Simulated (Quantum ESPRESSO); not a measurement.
# Tuning a hybrid functional on BN

Aim: the gap of BN for a series of mixing parameters, and the slope.

Calculated with Quantum ESPRESSO 7.5; DFT PBE, scalar-relativistic, plane waves, PseudoDojo norm-conserving pseudopotentials, table sr-pbe-0.4.1-standard, in the first sound run; inputs show where later runs differ.

This is a report of a sequence of runs, with most program output left out.

**1. The starting structure**

It takes space group F-43m (No. 216, cubic). The conventional cell has a = 3.626 Å, b = 3.626 Å, c = 3.626 Å, α = 90.00°, β = 90.00°, γ = 90.00°. B has 4 N at 1.57 Å nearest. Nearest to N lie 4 B at 1.57 Å. Farther neighbours and most contacts between anions are not listed.

**2. Ground state**

The semilocal ground state, on a finer mesh, as the point of departure.

The input, scf.in:

```
&control
   calculation = 'scf'
   prefix = 'x'
   outdir = './tmp'
   pseudo_dir = './pseudo'
   tprnfor = .true.
   tstress = .true.
/
&system
   ibrav = 0
   nat = 2
   ntyp = 2
   ecutwfc = 84.0
   occupations = 'fixed'
   nbnd = 6
/
&electrons
   conv_thr = 1.0d-12
   mixing_beta = 0.7
   electron_maxstep = 100
/
ATOMIC_SPECIES
 B      10.8100  B.upf
 N      14.0070  N.upf
CELL_PARAMETERS angstrom
     0.000000000    1.813001000    1.813001000
     1.813001000    0.000000000    1.813001000
     1.813001000    1.813001000    0.000000000
ATOMIC_POSITIONS crystal
 B      0.000000000   0.000000000   0.000000000
 N      0.250000000   0.250000000   0.250000000
K_POINTS automatic
 12 12 12 0 0 0
```

Run with:

```sh
$ OMP_NUM_THREADS=1 mpirun -n 4 pw.x -nk 4 -in scf.in > scf.out
```

It took 3.6 s on 4 MPI ranks of Arm Neoverse V1, shared host; peak memory 0.08 GiB; 14 s of CPU time.

Numbers from this step:

* free energy: -364.7089 eV
* energy per atom: -182.3545 eV
* volume per atom: 5.959 Å³
* pressure: -0.798 GPa
* gap on the ground-state mesh: 4.522 eV

At this level the gap is 4.52 eV on the k-mesh of the self-consistent run, which can miss the band edges.

**3. Hybrid run, α = 0.01**

A share α of the semilocal exchange (in the screened form, of its short-range part) is replaced by exact exchange; cell, mesh and files are the same in all hybrid runs, which are listed by α.

This step: DFT PBE0-type hybrid, scalar-relativistic, plane waves, PseudoDojo norm-conserving pseudopotentials, table sr-pbe-0.4.1-standard (Quantum ESPRESSO 7.5).

Edit scf.in of step 2 so:

```diff
@@ -5,4 +5,4 @@
    pseudo_dir = './pseudo'
-   tprnfor = .true.
-   tstress = .true.
+   tprnfor = .false.
+   tstress = .false.
 /
@@ -13,7 +13,13 @@
    ecutwfc = 84.0
+   input_dft = 'pbe0'
    occupations = 'fixed'
    nbnd = 6
+   nqx1 = 6
+   nqx2 = 6
+   nqx3 = 6
+   ecutfock = 126
+   exx_fraction = 0.01
 /
 &electrons
-   conv_thr = 1.0d-12
+   conv_thr = 1.0d-08
    mixing_beta = 0.7
@@ -32,2 +38,2 @@
 K_POINTS automatic
- 12 12 12 0 0 0
+ 6 6 6 0 0 0
```

Elapsed: 19 s, on 4 MPI ranks; peak memory 0.17 GiB.

Numbers from this step:

```
free energy                 : -364.5407 eV
energy per atom             : -182.2703 eV
gap on the mesh of this run : 4.601 eV
```

At α = 0.01 the gap is 4.601 eV.

**4. Hybrid run, α = 0.05**

The geometry of step 3 again, with the exact exchange changed.

Edit scf.in of step 3 so:

```diff
@@ -20,3 +20,3 @@
    ecutfock = 126
-   exx_fraction = 0.01
+   exx_fraction = 0.05
 /
```

Elapsed: 19 s, on 4 MPI ranks; peak memory 0.17 GiB.

At α = 0.05 the gap is 4.923 eV, +322 meV from α = 0.01.

**5. Hybrid run, α = 0.1**

The geometry of step 4 again, with the exact exchange changed.

Edit scf.in of step 4 so:

```diff
@@ -20,3 +20,3 @@
    ecutfock = 126
-   exx_fraction = 0.05
+   exx_fraction = 0.1
 /
```

Run time: 25 s. Hardware: 4 MPI ranks; peak memory 0.17 GiB; 98 s of CPU time.

At α = 0.1 the gap is 5.329 eV, +406 meV from α = 0.05.

**6. Hybrid run, α = 0.15**

Against step 5, at the same geometry, the exact exchange changes.

Edit scf.in of step 5 so:

```diff
@@ -20,3 +20,3 @@
    ecutfock = 126
-   exx_fraction = 0.1
+   exx_fraction = 0.15
 /
```

Elapsed: 25 s, on 4 MPI ranks; peak memory 0.17 GiB.

At α = 0.15 the gap is 5.737 eV, +408 meV from α = 0.1.

**7. Hybrid run, α = 0.2**

Against step 6, at the same geometry, the exact exchange changes.

Edit scf.in of step 6 so:

```diff
@@ -20,3 +20,3 @@
    ecutfock = 126
-   exx_fraction = 0.15
+   exx_fraction = 0.2
 /
```

Run time: 25 s. Hardware: 4 MPI ranks; peak memory 0.17 GiB; 98 s of CPU time.

At α = 0.2 the gap is 6.147 eV, +410 meV from α = 0.15.

**8. Hybrid run, α = 0.25**

The geometry of step 7 again, with the exact exchange changed.

Edit scf.in of step 7 so:

```diff
@@ -20,3 +20,3 @@
    ecutfock = 126
-   exx_fraction = 0.2
+   exx_fraction = 0.25
 /
```

Elapsed: 31 s, on 4 MPI ranks; peak memory 0.17 GiB; 2 min of CPU time.

At α = 0.25 the gap is 6.560 eV, +413 meV from α = 0.2.

**9. Hybrid run, α = 0.3**

The geometry of step 8 again, with the exact exchange changed.

Edit scf.in of step 8 so:

```diff
@@ -20,3 +20,3 @@
    ecutfock = 126
-   exx_fraction = 0.25
+   exx_fraction = 0.3
 /
```

Wall time 31 s (4 MPI ranks); peak memory 0.17 GiB.

At α = 0.3 the gap is 6.975 eV, +415 meV from α = 0.25.

**10. Hybrid run, α = 0.35**

Against step 9, at the same geometry, the exact exchange changes.

Edit scf.in of step 9 so:

```diff
@@ -20,3 +20,3 @@
    ecutfock = 126
-   exx_fraction = 0.3
+   exx_fraction = 0.35
 /
```

Run time: 36 s. Hardware: 4 MPI ranks; peak memory 0.17 GiB.

At α = 0.35 the gap is 7.393 eV, +417 meV from α = 0.3.

**11. Hybrid run, α = 0.4**

The geometry of step 10 again, with the exact exchange changed.

Edit scf.in of step 10 so:

```diff
@@ -20,3 +20,3 @@
    ecutfock = 126
-   exx_fraction = 0.35
+   exx_fraction = 0.4
 /
```

Wall time 30 s (4 MPI ranks); peak memory 0.17 GiB.

At α = 0.4 the gap is 7.811 eV, +418 meV from α = 0.35.

**12. Hybrid run, α = 0.45**

Against step 11, at the same geometry, the exact exchange changes.

Edit scf.in of step 11 so:

```diff
@@ -20,3 +20,3 @@
    ecutfock = 126
-   exx_fraction = 0.4
+   exx_fraction = 0.45
 /
```

Run time: 31 s. Hardware: 4 MPI ranks; peak memory 0.17 GiB; 2 min of CPU time.

At α = 0.45 the gap is 8.232 eV, +421 meV from α = 0.4.

**13. Summary of results**

```
α = 0.01 : gap 4.601 eV
α = 0.05 : gap 4.923 eV
α = 0.1  : gap 5.329 eV
α = 0.15 : gap 5.737 eV
α = 0.2  : gap 6.147 eV
α = 0.25 : gap 6.560 eV
α = 0.3  : gap 6.975 eV
α = 0.35 : gap 7.393 eV
α = 0.4  : gap 7.811 eV
α = 0.45 : gap 8.232 eV
```

In words: The gap grows almost linearly with the share α of exact exchange: E_g = 4.51 eV + 8.25 eV · α, with a largest miss of 13 meV. The exchange is unscreened, so its long-range part is mixed in too and converges slowly with the mesh. The gap is read on the 6×6×6 mesh, with exchange summed on 6×6×6 points; an extremum off the mesh would lower it, and a coarse exchange sum shifts gap and slope. Total energies of these runs are not comparable with the semilocal one. The pseudopotentials and their core corrections were made with PBE.

[Launcher and loader lines and one remark on files are left out of these logs.]

[Logs are printed without paths, hosts, clocks, repeated set-up lines and the standing remarks that a program may print on its own settings, such as how far it seeks lower states.]

[Hosts, paths, dates, database ids (printed as entryN), source tags and the programs' standing remarks are cut or masked in the printed files.]
